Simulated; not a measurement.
# Second-order optical response of ZnS (Wurtzite-2H)

Aim: the second-order susceptibility of ZnS (Wurtzite-2H), which has no centre of inversion. The cell comes from an older database entry, whose edges can differ from later determinations, mostly by under a per cent.

Calculated with an electronic-structure code; DFT, PBE, plane-wave PAW, default files, scalar-relativistic, independent-particle optical response without local fields.

The database entry behind the starting cell differs from later determinations by our own check (about 0.4 % short), so it need not match the best structure at ambient conditions.

### 1. Starting point

The structure is hexagonal, space group P6_3mc (No. 186). The conventional cell has a = 3.811 Å, b = 3.811 Å, c = 6.234 Å, α = 90.00°, β = 90.00°, γ = 120.00°. Zn has 4 S at 2.31 to 2.40 Å nearest. Nearest to S lie 4 Zn at 2.31 to 2.40 Å. Farther neighbours and most contacts between anions are not listed.

### 2. Ground state and bands

First the ground state: is it a metal or has it a gap?

This step: DFT, PBE, plane-wave PAW, default files, scalar-relativistic, ground state.

input.yaml reads:

```yaml
crystal:
  lattice:
    - [3.811, 0.0, 0.0]
    - [-1.9055, 3.3004228138, 0.0]
    - [0.0, 0.0, 6.234]
  atoms:
    - { symbol: Zn, position: [0.6666666667, 0.3333333333, 0.5] }
    - { symbol: Zn, position: [0.3333333333, 0.6666666667, 0.0] }
    - { symbol: S, position: [0.6666666667, 0.3333333333, 0.885] }
    - { symbol: S, position: [0.3333333333, 0.6666666667, 0.385] }
kpoints:
  mp_grid: { grid: [7, 7, 4] }
  band_path:
    path:
      - [[0.0, 0.0, 0.0], [0.5, 0.0, 0.0], [0.33333333, 0.33333333, 0.0], [0.0, 0.0, 0.0], [0.0, 0.0, 0.5], [0.5, 0.0, 0.5], [0.33333333, 0.33333333, 0.5], [0.0, 0.0, 0.5]]
      - [[0.5, 0.0, 0.5], [0.5, 0.0, 0.0]]
      - [[0.33333333, 0.33333333, 0.0], [0.33333333, 0.33333333, 0.5]]
    npoints: 6
scf:
  occupations: { method: fermi_dirac, width: 0.05 }
  n_extra_bands: 8
hamiltonian:
  xc: pbe
  pseudopotentials: { kind: paw }
output:
  forces: true
  stress: true
  populations: true
  write_bands: true
  write_density: true
  write_potential: true
  elf: true
  volumetric_format: npy
```

Started as:

```sh
dft run input.yaml --threads 4 --pin off --max-ram 8192MiB --backend cpu --events-out ev --progress --plain --runs-dir out
```

Numbers of over 12 decimals in the logs are rounded to 6 here.

What it wrote:

```text
[...]
Crystal: 4 atoms, lattice volume = 78.411 Å³
Basis set: ecut = 420 eV, 1521 PW (Γ), exchange–correlation on 54×54×90 points (8 copies of the dense FFT grid, shifted against one another)
Bands: 26, of which v1, the nominal top of the filled ones, is band 18 counted from 1 (17 counted from 0)
[...]
Space group: P63mc (ITA 186), of the structure as read, at distance tolerance 4.3e-5 Å
k-points: 24 of 196 (time reversal used)
[...]
preconditioner: auto → Resta (q_TF=auto, 2.396 Å⁻¹)  ε∞=5.2  [insulator: Δε(μ)=2.243 eV  Ē_g=12.232 eV  σ=0.050 eV  W_gap=1.00  n_scr=22 (ndim 8)  ℏωp=25.2 eV  f_vac=0.040  D(μ)=0.00/eV (n_scr^D=0)  ε∞_Penn≈5.2]
[...]
SCF 1 converged in 6 iterations: F = -8445.419711 eV  dr2 = 8.38e-8
[...]
SCF converged after 6 iterations
Free energy (F): -8445.419711 eV
[...]
Fermi energy:    7.018779 eV
[...]
```

Elapsed: 0.86 s, on 4 threads of AMD EPYC 9R45, shared host; peak memory 0.42 GiB; 3 s of CPU time.

Numbers from this step:

| Item | Value |
| --- | --- |
| free energy | -8445.4197 eV |
| Fermi energy | 7.019 eV |
| gap by band count | 2.248 eV |
| electrons | 36 |
| symmetry operations | 12 |
| pressure | 2.334 GPa |
| gap on the k-mesh | 2.248 eV |
| volume | 78.41 Å³ |
| gap on the path | 2.248 eV |
| least direct gap on the path | 2.248 eV |

There is a gap, 2.25 eV on the path. The cell is left with a pressure of 2.3 GPa and forces up to 0.32 eV/Å, as it stands unrelaxed at this level.

### 3. Spectrum

With the density converged, the vertical transitions are summed over the zone.

This step: DFT, PBE, plane-wave PAW, default files, scalar-relativistic, independent-particle optical response without local fields.

input.yaml, the sections that differ from step 2:

```yaml
kpoints:
  mp_grid: { grid: [7, 7, 4] }
scf:
  occupations: { method: fixed }
output:
  optics:
    e_range: [0, 22]
    de: 0.05
    sigma: 0.2
    nscf_kmesh: { grid: [12, 12, 5] }
    bands: { spectra_wanted_up_to: 22 }
# crystal, hamiltonian: as in step 2
```

What it wrote:

```text
[...]
Crystal: 4 atoms, lattice volume = 78.411 Å³
Basis set: ecut = 420 eV, 1521 PW (Γ)
Bands: 22, of which v1, the nominal top of the filled ones, is band 18 counted from 1 (17 counted from 0)
Symmetry: 12 space group operations
[...]
k-points: 24 of 196 (time reversal used)
[...]
SCF iter   1: F=—  HF=-8445.419443 eV  |F-HF|=—  |Δ(HF+E_count)|=         —  Δρ=4.95e-4  dr2=1.60e-4  ethr=1.77e-3  ⟨swp⟩=5.1  Hψ=2267  notcnv=0  defer=48
[...]
SCF iter   9: F=-8445.419758 eV  HF=-8445.419758 eV  |F-HF|=1.09e-11  |Δ(HF+E_count)|=  1.36e-10  Δρ=1.11e-7  dr2=6.93e-12  ethr=1.00e-12  ⟨swp⟩=2.3  Hψ=2152  notcnv=0
SCF 1 converged in 9 iterations: F = -8445.419758 eV  dr2 = 6.93e-12
[...]
NSCF: frozen V_eff on 57 k-points
[...]
output.optics: what the bands over the 61 summed would add to eps1, eps2 and the energy-loss function is held between a lower and an upper bound (8 Lanczos steps). eps1, eps2 and their loss function (loss_summed_bands) are given on every row as the summed bands alone make them. Along an axis, on a row where the two bounds hold the loss function to about 1 % of the greater of itself and 0.5 % of |1/eps|, its cell (loss_completed) is given, with the completed eps1 and eps2 that it is formed of (a cell that is left empty reads nan in the table and null in the record). The two bounds hold it so along every axis on all 441 rows up to 22.000 eV. [rest of the remark cut]
SCF converged after 9 iterations
Free energy (F): -8445.419758 eV
[...]
Internal energy: -8445.419758 eV  (E = F + TS)
E sigma→0 (E₀):  -8445.419758 eV
Fermi energy:    5.866352 eV
[...]
--- Band table (eV; the first three rows and the last of 24) ---
  k-point 0: bands = [... 14 lower, 5.0091, 5.8555, 5.8555, 5.8664, 8.1138, 8.8582, 12.1425, 12.1425]
  k-point 1: bands = [... 14 lower, 5.1245, 5.1245, 5.7220, 5.7220, 8.9907, 9.0230, 12.1082, 12.2298]
  k-point 2: bands = [... 14 lower, 5.4142, 5.4142, 5.4142, 5.4142, 9.3741, 9.3741, 12.5692, 12.5692]
  k-point 23: bands = [... 14 lower, 2.9511, 2.9511, 4.5752, 4.5752, 10.3724, 10.3724, 12.3300, 12.3300]
```

It took 16 s on 4 threads; peak memory 1 GiB.

Numbers from this step:

| Item | Value |
| --- | --- |
| electronic dielectric constant ε∞, mean over x, y and z (by symmetry where fewer were run) | 6.249 |
| absorption onset, first axis (α over 10⁴ cm⁻¹, or the direct gap if that lies higher) | 2.278 eV |
| main peak of Im epsilon, first axis | 6.927 eV |
| centre of weight of the strongest loss peak in the window | 18.06 eV |
| photocurrent from vertical transitions in a film 500 nm thick on a perfect mirror (two passes), AM1.5G, no front reflection, all carriers collected | 8.907 mA/cm² |
| least direct gap on the mesh | 2.247 eV |
| bands summed | 61 |
| spectra valid up to | 32.27 eV |
| program's estimate of the k-sum error in Im epsilon | 0.09 % |
| electrons in the f-sum | 18.01 |

The Im ε has structure finer than the step of the table below, so its rows give means over 1 eV, whole bins alone (the curve runs from 0 to 22 eV). Peaks (eV: height): E ∥ x or y 5.8: 11.4, 7.0: 11.8; E ∥ z 5.3: 11.7, 6.8: 12.4.

The Im ε by photon energy; means over each step:

| photon energy (eV) | E ∥ x or y | E ∥ z |
| --- | --- | --- |
| 1 | 0 | 0 |
| 2 | 0.119 | 0.146 |
| 3 | 0.965 | 1.17 |
| 4 | 2.92 | 2.41 |
| 5 | 8.14 | 10.4 |
| 6 | 9.97 | 8.38 |
| 7 | 10.2 | 10.0 |
| 8 | 6.45 | 6.03 |
| 9 | 4.16 | 3.94 |
| 10 | 3.22 | 3.23 |
| 11 | 2.03 | 2.08 |
| 12 | 1.41 | 1.42 |
| 13 | 1.05 | 1.04 |
| 14 | 0.775 | 0.868 |
| 15 | 0.643 | 0.718 |
| 16 | 0.473 | 0.493 |
| 17 | 0.449 | 0.423 |
| 18 | 0.394 | 0.353 |
| 19 | 0.409 | 0.433 |
| 20 | 0.324 | 0.359 |
| 21 | 0.261 | 0.275 |

### 4. Second-order susceptibility

Perturbation theory gives the static χ(2) as a third derivative of the energy, with local fields and without empty bands; it vanishes with a centre of inversion.

This step: DFT, PBE, plane-wave PAW, default files, scalar-relativistic, static second-order response by perturbation theory.

Changes to input.yaml since step 3:

```diff
@@ -17,8 +17,3 @@
   pseudopotentials: { kind: paw }
-output:
-  optics:
-    e_range: [0, 22]
-    de: 0.05
-    sigma: 0.2
-    nscf_kmesh: { grid: [12, 12, 5] }
-    bands: { spectra_wanted_up_to: 22 }
+dielectric:
+  raman: true
```

What it wrote:

```text
[...]
Crystal: 4 atoms, lattice volume = 78.411 Å³
Basis set: ecut = 420 eV, 1521 PW (Γ), exchange–correlation on 54×54×96 points (8 copies of the dense FFT grid, shifted against one another)
Bands: 22, of which v1, the nominal top of the filled ones, is band 18 counted from 1 (17 counted from 0)
[...]
k-points: 60 of 196 (irreducible under 2 space group operations, time reversal used)
[...]
SCF 1 converged in 9 iterations: F = -8445.419711 eV  dr2 = 1.66e-11
[...]
DFPT response loops at Γ: preconditioner auto → Resta (q_TF=auto, 2.396 Å⁻¹)  ε∞=5.2 (no band partly filled); β = 1.00, the filter's whole step (`scf.mixing.beta` (0.50) is not read by the response loops at its default; to damp them type it under 1.00, their step now; it binds the ground state too); Broyden in place of MSR1
[...]
Bands: 19, of which v1, the nominal top of the filled ones, is band 18 counted from 1 (17 counted from 0)
k-points: 90
[...]
SCF 1 converged in 7 iterations: F = -8445.416386 eV  dr2 = 2.12e-11
[...]
SCF converged after 9 iterations
Free energy (F): -8445.419711 eV
[...]
Fermi energy:    5.866356 eV
[...]
ε∞ (high-frequency dielectric tensor):
[...]
solved inside a basis spanned on kpoints, on 10×10×6 k-points transformed towards the longest dipole: ε∞ is read to err by 1.9e-2, Z* by 1.7e-2 e (field_mesh: kpoints solves on kpoints); Z* is corrected for what the basis lacks
[...]
```

The job ended after 71 s (4 threads; peak memory 1.7 GiB).

Read-outs, printed or worked out from the files:

* largest chi(2) component at low energy: 31.23 pm/V

Static second-order susceptibility; symmetry ties some of these components together. Chi2, by row:

| component | χ(2) (pm/V) | d (pm/V) |
| --- | --- | --- |
| xxz | -11.5 | -5.75 |
| yyz | -11.5 | -5.75 |
| zzz | 31.23 | 15.62 |

### 5. Results

| Property | Result |
| --- | --- |
| gap on the path | 2.25 eV |
| least direct gap on the path | 2.25 eV |
| electronic dielectric constant ε∞, mean over x, y and z (by symmetry where fewer were run) (independent particles) | 6.25 |
| absorption onset, first axis (α over 10⁴ cm⁻¹, or the direct gap if that lies higher) | 2.28 eV |
| main peak of Im epsilon, first axis | 6.93 eV |
| centre of weight of the strongest loss peak in the window, first axis | 18.1 eV |
| photocurrent from vertical transitions in a film 500 nm thick on a perfect mirror (two passes), AM1.5G, no front reflection, all carriers collected | 8.91 mA/cm² |
| largest chi(2) component at low energy (second-order susceptibility) | 31.2 pm/V |

What this shows: The largest component at low energy is 31.2 pm/V. In the base spectrum excitons and phonon-assisted transitions are missing, and so are local fields; PBE gaps are as a rule too small, which pulls the onset down and ε∞ up. In the base run ε includes the program's bounded estimate of what the bands above those summed add.

[Logs are printed without paths, hosts, clocks, repeated set-up lines and the standing remarks that a program may print on its own settings, such as how far it seeks lower states.]

[Hosts, paths, dates, database ids (printed as entryN), source tags and the programs' standing remarks are cut or masked in the printed files.]
